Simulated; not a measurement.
# ZnS (F-43m) under uniaxial strain along [001], part 2 of 3

Aim: how do the optical modes of ZnS (F-43m) shift and split under this strain?

DFT PBE, scalar-relativistic, plane waves, PAW; PAW set soft_1.

So far. Step 3 (Tight relaxation): The forces vanish by symmetry and the pressure is 0.000 GPa, within the tolerances set. The cell now holds 20.16 Å³/atom.

The database entry behind the starting cell differs from later determinations by our own check (about 0.1 % short), so it need not match the best structure at ambient conditions.

**4. Zone-centre response at rest**

The modes at rest are the reference of the series, and the response to a field gives the dielectric tensor and the Born charges.

input.yaml

```yaml
crystal:
  lattice:
    - [0.0, 2.7218308553, 2.7218308553]
    - [2.7218308553, 0.0, 2.7218308553]
    - [2.7218308553, 2.7218308553, 0.0]
  atoms:
    - { symbol: S, position: [0.0, 0.0, 0.0] }
    - { symbol: Zn, position: [0.75, 0.75, 0.75] }
kpoints:
  mp_grid: { grid: [12, 12, 12] }
hamiltonian:
  xc: pbe
  pseudopotentials: { kind: paw, paw: { folder: soft_1 } }
scf:
  occupations: { method: fixed }
output:
  eigenvalues: true
phonons:
  method: dfpt
  dielectric: true
  rigid_motions: translations
```

The run is started by

```bash
$ dft run input.yaml --threads 4 --pin off --max-ram 10240MiB --backend cpu --events-out ev --progress --plain --runs-dir out
```

Numbers of over 12 decimals in the logs are rounded to 6 here.

Output:

```text
[...]
Crystal: 2 atoms, lattice volume = 40.329 Å³
Basis set: ecut = 420 eV, 749 PW (Γ), exchange–correlation on 54×54×54 points (8 copies of the dense FFT grid, shifted against one another)
Bands: 13, of which v1, the nominal top of the filled ones, is band 9 counted from 1 (8 counted from 0)
Symmetry: 24 space group operations
k-points: 280 of 1728 (irreducible under 4 space group operations, time reversal used)
[...]
SCF iter   1: F=—  HF=-4222.829569 eV  |F-HF|=—  |Δ(HF+E_count)|=         —  Δρ=4.12e-2  dr2=4.13e-1  ethr=3.10e-3  ⟨swp⟩=5.1  Hψ=21702  notcnv=0  defer=533
[...]
SCF iter   9: F=-4222.736156 eV  HF=-4222.736156 eV  |F-HF|=4.09e-11  |Δ(HF+E_count)|=  1.26e-10  Δρ=3.05e-7  dr2=1.62e-11  ethr=1.00e-12  ⟨swp⟩=9.1  Hψ=27350  notcnv=0
SCF 1 converged in 9 iterations: F = -4222.736156 eV  dr2 = 1.62e-11
[...]
NSCF: frozen V_eff on 1 k-points
DFPT response loops at Γ: preconditioner auto → none (the input reference at scf.mixing.eps_inf says where Resta's filter doesn't serve); β = 0.50; Broyden in place of MSR1
── the response to a field inside a basis, on 12×12×12 k-points: an SCF that follows is theirs, and a resumed run solves both again ──
Bands: 10, of which v1, the nominal top of the filled ones, is band 9 counted from 1 (8 counted from 0)
k-points: 182 of 1728 (irreducible under 6 space group operations, time reversal used)
[...]
Eigensolver: Dense (182 Hₖ)
SCF iter   1: F=—  HF=-4222.736507 eV  |F-HF|=—  |Δ(HF+E_count)|=         —  Δρ=3.53e-4  dr2=1.83e-5  ethr=1.00e-1
[...]
SCF iter   4: F=-4222.736502 eV  HF=-4222.736502 eV  |F-HF|=1.80e-8  |Δ(HF+E_count)|=   1.57e-5  Δρ=1.67e-5  dr2=5.74e-8  ethr=1.02e-7
SCF 1 converged in 4 iterations: F = -4222.736502 eV  dr2 = 5.74e-8
[...]
SCF converged after 9 iterations
Free energy (F): -4222.736156 eV
[...]
Internal energy: -4222.736156 eV  (E = F + TS)
E sigma→0 (E₀):  -4222.736156 eV
Fermi energy:    5.489457 eV
[...]
--- Band table (eV; the first three rows and the last of 280) ---
  k-point 0: bands = [... 5 lower, -0.2908, 5.4895, 5.4895, 5.4895, 7.5005, 11.8735, 11.8735, 11.8735]
  k-point 1: bands = [... 5 lower, -0.2918, 4.9065, 5.4234, 5.4234, 7.9693, 11.7937, 11.9908, 11.9908]
  k-point 2: bands = [... 5 lower, -0.2926, 3.8315, 5.2528, 5.2528, 8.6176, 11.8292, 12.2621, 12.2621]
  k-point 279: bands = [... 5 lower, 0.0878, 1.0030, 2.8453, 2.8605, 11.1864, 11.4080, 13.2933, 13.6945]
--- Phonons (Γ-DFPT): 2 representative perturbations + reference, on 280 of 1728 k-points (Σ response iterations 6) ---
  k mesh reduced under 4 symmetry operations, with k and −k counted as one. Each operation leaves every solved perturbation unchanged. A smaller set is not considered because the run solves the response to a homogeneous field
  ASR residual: 2.456e-4 → 0.000e0 eV/Å²; symmetrization residual: 5.238e-6 eV/Å²
  ASR residual per site (eV/Å²): 3.98e-5 2.46e-4
  Γ frequencies (cm⁻¹): 0.00 0.00 0.00 260.14 260.14 260.14
  ε∞ (high-frequency dielectric tensor):
        5.935830     0.000000     0.000000
        0.000000     5.935830     0.000000
        0.000000     0.000000     5.935830
  ε⁰ (static dielectric tensor: ions relaxed, cell fixed):
        9.347280    -0.000000     0.000000
       -0.000000     9.347280     0.000000
        0.000000     0.000000     9.347280
  ε⁰ − ε∞ (ionic part):
        3.411450    -0.000000    -0.000000
       -0.000000     3.411450     0.000000
       -0.000000     0.000000     3.411450
  softest optical mode at Γ: 260.14 cm⁻¹; the repairs (sum rule, projections) moved no ω² at Γ by more than (1.13 cm⁻¹)²
  Born effective charges Z* (e; rows j = field, columns β = displacement):
    site 0:
        -2.01751    0.00000    0.00000
         0.00000   -2.01751   -0.00000
         0.00000   -0.00000   -2.01751
    site 1:
         2.01751   -0.00000   -0.00000
        -0.00000    2.01751    0.00000
        -0.00000    0.00000    2.01751
  Z* charge neutrality: 4.023e-4 e pre-enforcement
  solved inside a basis spanned on kpoints, on 12×12×12 k-points, its susceptibility summed on 16×16×16: ε∞ is read to err by 1.5e-2, Z* by 1.3e-2 e (field_mesh: kpoints solves on kpoints); Z* is corrected for what the basis lacks
  optical modes at Γ without the LO–TO term, one row a degenerate level:
      ω (cm⁻¹)  modes    IR ((D/Å)²/amu)
        260.14      3            13.0961
  optical modes at Γ + LO–TO along q̂ = [1.0000, 0.0000, 0.0000]:
      ω (cm⁻¹)  modes    IR ((D/Å)²/amu)
        260.14      2             8.7307
        326.45      1             4.3654
  optical modes at Γ + LO–TO along q̂ = [0.0000, 1.0000, 0.0000]:
      ω (cm⁻¹)  modes    IR ((D/Å)²/amu)
        260.14      2             8.7307
        326.45      1             4.3654
  optical modes at Γ + LO–TO along q̂ = [0.0000, 0.0000, 1.0000]:
      ω (cm⁻¹)  modes    IR ((D/Å)²/amu)
        260.14      2             8.7307
        326.45      1             4.3654
```

Wall time 34 s (4 threads of Intel Xeon Platinum 8259CL at 2.50GHz (Skylake/Cascade Lake), shared host); peak memory 0.84 GiB.

The column dr2 measures how far the density is from self-consistency, as an energy; F and HF (Harris–Foulkes) agree once it is small.

This step gave:

```
sum-rule residual before enforcement                    : 2.46e-4 eV/Å²
miss of the charge sum rule                             : 4.02e-4 e
estimated error of the dielectric tensor                : 0.01519
estimated error of the Born charges                     : 0.01263 e
point group                                             : -43m
highest optical mode at the zone centre (no LO-TO term) : 260.1 cm⁻¹
lowest optical zone-centre mode                         : 260.1 cm⁻¹
mean high-frequency dielectric constant                 : 5.936
largest Born charge (third of the trace)                : -2.018 e
mean static dielectric constant                         : 9.347
top of the zone-centre spectrum with the field          : 326.4 cm⁻¹
```

Without the LO-TO term. Patterns of degenerate modes are one choice out of their space. Modes at Γ, with each element's share of the kinetic energy:

```csv
mode,frequency (cm⁻¹),symmetry,S %,Zn %
1,0.0,acoustic,33,67
2,0.0,acoustic,33,67
3,0.0,acoustic,33,67
4,260.1,T2,67,33
5,260.1,T2,67,33
6,260.1,T2,67,33
```

Displacements in mode 5 (260.1 cm⁻¹), the largest set to 1:
```
S1   0.00  1.00  0.08
Zn2  0.00 -0.49 -0.04
```

Optical modes at the zone centre, without and with the macroscopic field of the longitudinal modes; each column is sorted by frequency, so a row need not hold one and the same mode. Modes with and without the field, by row:

```csv
rank among optical modes,no field (cm⁻¹),"q along (1, 0, 0) (cm⁻¹)"
1,260.1,260.1
2,260.1,260.1
3,260.1,326.4
```

Born charge (rows field, columns displacement) (e), principal values of the symmetric part by kind of site:

```csv
atom,atoms with these values,low,middle,high,mean
S1,1,-2.02,-2.02,-2.02,-2.02
Zn2,1,2.02,2.02,2.02,2.02
```

In full for Zn2:

```
2.02 0.00 0.00
0.00 2.02 0.00
0.00 0.00 2.02
```

High-frequency dielectric tensor:

```
5.94 0.00 0.00
0.00 5.94 0.00
0.00 0.00 5.94
```

Static dielectric tensor (ions relaxed, fixed cell):

```
9.35 0.00 0.00
0.00 9.35 0.00
0.00 0.00 9.35
```

Transverse modes. Lines of the infrared spectrum (strongest = 100):

```csv
position (cm⁻¹),label,relative intensity
260,T2,100
```

Before it was imposed, the acoustic sum rule was missed by 2.5e-4 eV/Å² and the charge sum rule by 4.0e-4 e. Small misses are needed for a sound result but don't prove that mesh and cutoff are converged. The lowest optical mode is real, 260 cm⁻¹.

**5. Relaxation of a member: uniaxial strain of +4 % along [001]**

The cell takes a uniaxial strain of +4 % along [001]. The strained length and the angles are held, while the rest of the cell and the atoms relax.

input.yaml, the sections that differ from step 4:

```yaml
crystal:
  lattice:
    - [0.0, 2.6928724809, 2.8307040897]
    - [2.6928724809, 0.0, 2.8307040897]
    - [2.6928724809, 2.6928724809, 0.0]
  atoms:
    - { symbol: S, position: [0.0, 0.0, 0.0] }
    - { symbol: Zn, position: [0.75, 0.75, 0.75] }
  conventional_axes: [[-1, 1, 1], [1, -1, 1], [1, 1, -1]]
output:
  forces: true
  stress: true
  eigenvalues: true
relax:
  adjacent_minimum: "off"
  f_tol: 0.001
  max_steps: 60
  cell: { stress_tol: 0.01, fix: [c, angles] }
# kpoints, hamiltonian, scf: as in step 4
# phonons: removed
```

Output:

```text
[...]
Crystal: 2 atoms, lattice volume = 41.054 Å³
Basis set: ecut = 420 eV, 805 PW (Γ), exchange–correlation on 54×54×54 points (8 copies of the dense FFT grid, shifted against one another)
Bands: 13, of which v1, the nominal top of the filled ones, is band 9 counted from 1 (8 counted from 0)
Symmetry: 8 space group operations
[...]
k-points: 163 of 1728 (time reversal used)
[...]
k-point 162: bands = [... 5 lower, -0.2519, 0.7190, 3.4350, 3.4350, 9.0139, 9.7488, 15.6794, 17.1305]
--- Relaxed structure (3 steps of the walk, 3 accepted, 1 SCFs on fresh bases) ---
[...]
cell:  # Å, volume = 40.7737 Å³
    - [0, 2.683661, 2.8307040897]
    - [2.683661, 0, 2.8307040897]
    - [2.683661, 2.683661, 0]
  atoms:
    - { symbol: S, position: [0, 0, 0] }
    - { symbol: Zn, position: [0.750000, 0.750000, 0.750000] }
[key lines of the parts left out:]
SCF converged after 7 iterations
Free energy (F): -4222.724477 eV
Fermi energy:    5.415799 eV
P = ⅓ Tr σ = -0.8053 GPa (-8.053 kbar)
```

It took 14 s on 4 threads; peak memory 0.47 GiB.

Relaxation path:

```csv
step,energy less that of the first step (eV),largest force component (eV/Å),pressure (GPa),volume (Å³)
1,0.0000,0.0000,-1.24,41.05
2,-0.0004,0.0000,-0.98,40.89
3,-0.0006,0.0000,-0.81,40.77
4*,-0.0004,0.0000,-0.81,40.77
```

Relaxation steps marked * repeat the geometry before them on a plane-wave basis chosen anew for their cell, so energy and pressure can jump there.

Forces are held to the 8 operations that the run works with; a distortion that breaks them can't arise in this run.

```csv
"conventional cell, symmetrised",before,after,change
a (Å),3.808,3.795,-0.3 %
b (Å),3.808,3.795,-0.3 %
c (Å),5.661,5.661,+0.0 %
volume (Å³/atom),20.53,20.39,-0.7 %
```

Final coordinates:

```xyz
2
Lattice="0.0000 2.6837 2.8307 2.6837 0.0000 2.8307 2.6837 2.6837 0.0000" Properties=species:S:1:pos:R:3 pbc="T T T"
S     0.0000    0.0000    0.0000
Zn    4.0255    4.0255    4.2461
```

This step gave:

```
pressure          : -0.8053 GPa
gap on the k-mesh : 1.886 eV
volume per atom   : 20.39 Å³
```

The forces vanish by symmetry.

**6. Zone-centre modes of the member: uniaxial strain of +4 % along [001]**

The zone-centre modes follow for uniaxial strain of +4 % along [001], with the response to a field.

input.yaml, the sections that differ from step 5:

```yaml
crystal:
  lattice:
    - [0.0, 2.6836606295, 2.8307040897]
    - [2.6836606295, 0.0, 2.8307040897]
    - [2.6836606295, 2.6836606295, 0.0]
  atoms:
    - { symbol: S, position: [0.0, 0.0, 0.0] }
    - { symbol: Zn, position: [0.75, 0.75, 0.75] }
output:
  eigenvalues: true
phonons:
  method: dfpt
  dielectric: true
  rigid_motions: translations
# kpoints, hamiltonian, scf: as in step 5
# relax: removed
```

Output:

```text
[...]
Crystal: 2 atoms, lattice volume = 40.774 Å³
Basis set: ecut = 420 eV, 789 PW (Γ), exchange–correlation on 54×54×54 points (8 copies of the dense FFT grid, shifted against one another)
Bands: 13, of which v1, the nominal top of the filled ones, is band 9 counted from 1 (8 counted from 0)
Symmetry: 8 space group operations
k-points: 868 of 1728 (irreducible under 1 space group operation, time reversal used)
[...]
SCF iter   1: F=—  HF=-4222.818272 eV  |F-HF|=—  |Δ(HF+E_count)|=         —  Δρ=4.12e-2  dr2=4.15e-1  ethr=3.10e-3  ⟨swp⟩=5.1  Hψ=67363  notcnv=0  defer=1692
[...]
SCF iter   9: F=-4222.724477 eV  HF=-4222.724477 eV  |F-HF|=4.55e-11  |Δ(HF+E_count)|=  1.25e-10  Δρ=3.21e-7  dr2=1.78e-11  ethr=1.00e-12  ⟨swp⟩=9.2  Hψ=85134  notcnv=0
SCF 1 converged in 9 iterations: F = -4222.724477 eV  dr2 = 1.78e-11
[...]
Bands: 10, of which v1, the nominal top of the filled ones, is band 9 counted from 1 (8 counted from 0)
k-points: 468 of 1728 (irreducible under 2 space group operations, time reversal used)
[...]
Eigensolver: Dense (468 Hₖ)
SCF iter   1: F=—  HF=-4222.724920 eV  |F-HF|=—  |Δ(HF+E_count)|=         —  Δρ=3.49e-4  dr2=1.82e-5  ethr=1.00e-1
[...]
SCF iter   4: F=-4222.724915 eV  HF=-4222.724915 eV  |F-HF|=1.82e-8  |Δ(HF+E_count)|=   1.54e-5  Δρ=1.66e-5  dr2=5.76e-8  ethr=1.01e-7
SCF 1 converged in 4 iterations: F = -4222.724915 eV  dr2 = 5.76e-8
[...]
SCF converged after 9 iterations
Free energy (F): -4222.724477 eV
[...]
Internal energy: -4222.724477 eV  (E = F + TS)
E sigma→0 (E₀):  -4222.724477 eV
Fermi energy:    5.415797 eV
[...]
--- Band table (eV; the first three rows and the last of 868) ---
  k-point 0: bands = [... 5 lower, -0.3976, 5.2122, 5.4158, 5.4158, 7.3018, 11.7605, 11.7605, 11.7611]
  k-point 1: bands = [... 5 lower, -0.3991, 4.7514, 5.2246, 5.3577, 7.7741, 11.6496, 11.8818, 11.8911]
  k-point 2: bands = [... 5 lower, -0.4021, 3.6994, 5.0309, 5.2073, 8.4268, 11.6316, 12.1560, 12.1769]
  k-point 867: bands = [... 5 lower, -0.2136, 0.2851, 4.3868, 4.6786, 8.5473, 12.1021, 12.4980, 14.0968]
[...]
k mesh reduced under 1 symmetry operation, with k and −k counted as one. Each operation leaves every solved perturbation unchanged. A smaller set is not considered because the run solves the response to a homogeneous field
  ASR residual: 2.613e-4 → 0.000e0 eV/Å²; symmetrization residual: 8.086e-6 eV/Å²
  ASR residual per site (eV/Å²): 6.76e-5 2.61e-4
  Γ frequencies (cm⁻¹): 0.00 0.00 0.00 252.30 252.30 257.28
  ε∞ (high-frequency dielectric tensor):
        5.898398    -0.000000    -0.000000
       -0.000000     5.898398    -0.000000
       -0.000000    -0.000000     6.110605
  ε⁰ (static dielectric tensor: ions relaxed, cell fixed):
        9.389502    -0.000000    -0.000000
       -0.000000     9.389502     0.000000
       -0.000000     0.000000     9.966699
  ε⁰ − ε∞ (ionic part):
        3.491104    -0.000000    -0.000000
       -0.000000     3.491104     0.000000
       -0.000000     0.000000     3.856093
[...]
Born effective charges Z* (e; rows j = field, columns β = displacement):
    site 0:
        -1.99024    0.00000    0.00000
         0.00000   -1.99024   -0.00000
         0.00000    0.00000   -2.13300
    site 1:
         1.99024   -0.00000   -0.00000
        -0.00000    1.99024    0.00000
        -0.00000   -0.00000    2.13300
  Z* charge neutrality: 1.021e-3 e pre-enforcement
[...]
optical modes at Γ without the LO–TO term, one row a degenerate level:
      ω (cm⁻¹)  modes    IR ((D/Å)²/amu)
        252.30      2             8.4964
        257.28      1             4.8795
  optical modes at Γ + LO–TO along q̂ = [1.0000, 0.0000, 0.0000]:
      ω (cm⁻¹)  modes    IR ((D/Å)²/amu)
        252.30      1             4.2482
        257.28      1             4.8795
        318.32      1             4.2482
  optical modes at Γ + LO–TO along q̂ = [0.0000, 1.0000, 0.0000]:
      ω (cm⁻¹)  modes    IR ((D/Å)²/amu)
        252.30      1             4.2482
        257.28      1             4.8795
        318.32      1             4.2482
  optical modes at Γ + LO–TO along q̂ = [0.0000, 0.0000, 1.0000]:
      ω (cm⁻¹)  modes    IR ((D/Å)²/amu)
        252.30      2             8.4964
        328.58      1             4.8795
```

Wall time 2.2 min (4 threads); peak memory 1.9 GiB.

Numbers from this step:

- sum-rule residual before enforcement: 2.61e-4 eV/Å²
- miss of the charge sum rule: 0.001021 e
- estimated error of the dielectric tensor: 0.01565
- estimated error of the Born charges: 0.01326 e
- point group: -42m
- highest optical mode at the zone centre (no LO-TO term): 257.3 cm⁻¹
- lowest optical zone-centre mode: 252.3 cm⁻¹
- mean high-frequency dielectric constant: 5.969
- largest Born charge (third of the trace): -2.038 e
- mean static dielectric constant: 9.582
- top of the zone-centre spectrum with the field: 328.6 cm⁻¹

Without the LO-TO term. Patterns of degenerate modes are one choice out of their space. The modes at Γ (shares of kinetic energy by element, %):

```csv
mode,frequency (cm⁻¹),symmetry,S %,Zn %
1,0.0,acoustic,33,67
2,0.0,acoustic,33,67
3,0.0,acoustic,33,67
4,252.3,E,67,33
5,252.3,E,67,33
6,257.3,B2,67,33
```

Transverse modes. Lines of the infrared spectrum (strongest = 100):

```csv
position (cm⁻¹),label,relative intensity
252,E,100
257,B2,57
```

Without the LO-TO term the lowest optical mode is real, 252 cm⁻¹, and the highest lies at 257.3 cm⁻¹.

**7. A member of the series: uniaxial strain of -4 % along [001]**

The cell takes a uniaxial strain of -4 % along [001]. The strained length and the angles are held, while the rest of the cell and the atoms relax.

input.yaml, the sections that differ from step 6:

```yaml
crystal:
  lattice:
    - [0.0, 2.752482122, 2.612957621]
    - [2.752482122, 0.0, 2.612957621]
    - [2.752482122, 2.752482122, 0.0]
  atoms:
    - { symbol: S, position: [0.0, 0.0, 0.0] }
    - { symbol: Zn, position: [0.75, 0.75, 0.75] }
  conventional_axes: [[-1, 1, 1], [1, -1, 1], [1, 1, -1]]
output:
  forces: true
  stress: true
  eigenvalues: true
relax:
  adjacent_minimum: "off"
  f_tol: 0.001
  max_steps: 60
  cell: { stress_tol: 0.01, fix: [c, angles] }
# kpoints, hamiltonian, scf: as in step 6
# phonons: removed
```

Output:

```text
[...]
Crystal: 2 atoms, lattice volume = 39.592 Å³
Basis set: ecut = 420 eV, 789 PW (Γ), exchange–correlation on 54×54×54 points (8 copies of the dense FFT grid, shifted against one another)
Bands: 13, of which v1, the nominal top of the filled ones, is band 9 counted from 1 (8 counted from 0)
Symmetry: 8 space group operations
[...]
k-points: 163 of 1728 (time reversal used)
[...]
k-point 162: bands = [... 5 lower, 0.0873, 1.3344, 3.2616, 3.2616, 8.8877, 9.3356, 16.8941, 17.4125]
--- Relaxed structure (3 steps of the walk, 3 accepted, 1 SCFs on fresh bases) ---
[...]
cell:  # Å, volume = 39.8981 Å³
    - [0, 2.763090, 2.612957621]
    - [2.763090, 0, 2.612957621]
    - [2.763090, 2.763090, 0]
  atoms:
    - { symbol: S, position: [0, 0, 0] }
    - { symbol: Zn, position: [0.750000, 0.750000, 0.750000] }
[key lines of the parts left out:]
SCF converged after 8 iterations
Free energy (F): -4222.725294 eV
Fermi energy:    5.737911 eV
P = ⅓ Tr σ = 0.6873 GPa (6.873 kbar)
```

Wall time 15 s (4 threads); peak memory 0.46 GiB.

The steps of the relaxation:

```csv
step,energy less that of the first step (eV),largest force component (eV/Å),pressure (GPa),volume (Å³)
1,0.0000,0.0000,1.27,39.59
2,-0.0004,0.0000,0.94,39.76
3,-0.0005,0.0000,0.69,39.90
4*,-0.0006,0.0000,0.69,39.90
```

Relaxation steps marked * repeat the geometry before them on a plane-wave basis chosen anew for their cell, so energy and pressure can jump there.

The run keeps the 8 symmetry operations that it works with, so distortions that break them were not tested.

```csv
"conventional cell, symmetrised",before,after,change
a (Å),3.893,3.908,+0.4 %
b (Å),3.893,3.908,+0.4 %
c (Å),5.226,5.226,-0.0 %
volume (Å³/atom),19.80,19.95,+0.8 %
```

The relaxed structure:

```xyz
2
Lattice="0.0000 2.7631 2.6130 2.7631 0.0000 2.6130 2.7631 2.7631 0.0000" Properties=species:S:1:pos:R:3 pbc="T T T"
S     0.0000    0.0000    0.0000
Zn    4.1446    4.1446    3.9194
```

This step gave:

```
pressure          : 0.6873 GPa
gap on the k-mesh : 1.932 eV
volume per atom   : 19.95 Å³
```

The forces vanish by symmetry.

The cell grew by 0.8 % in volume.

(Continued in part 3 of 3.)

[Logs are printed without paths, hosts, clocks, repeated set-up lines and the standing remarks that a program may print on its own settings, such as how far it seeks lower states.]

[Hosts, paths, dates, database ids (printed as entryN), source tags and the programs' standing remarks are cut or masked in the printed files.]
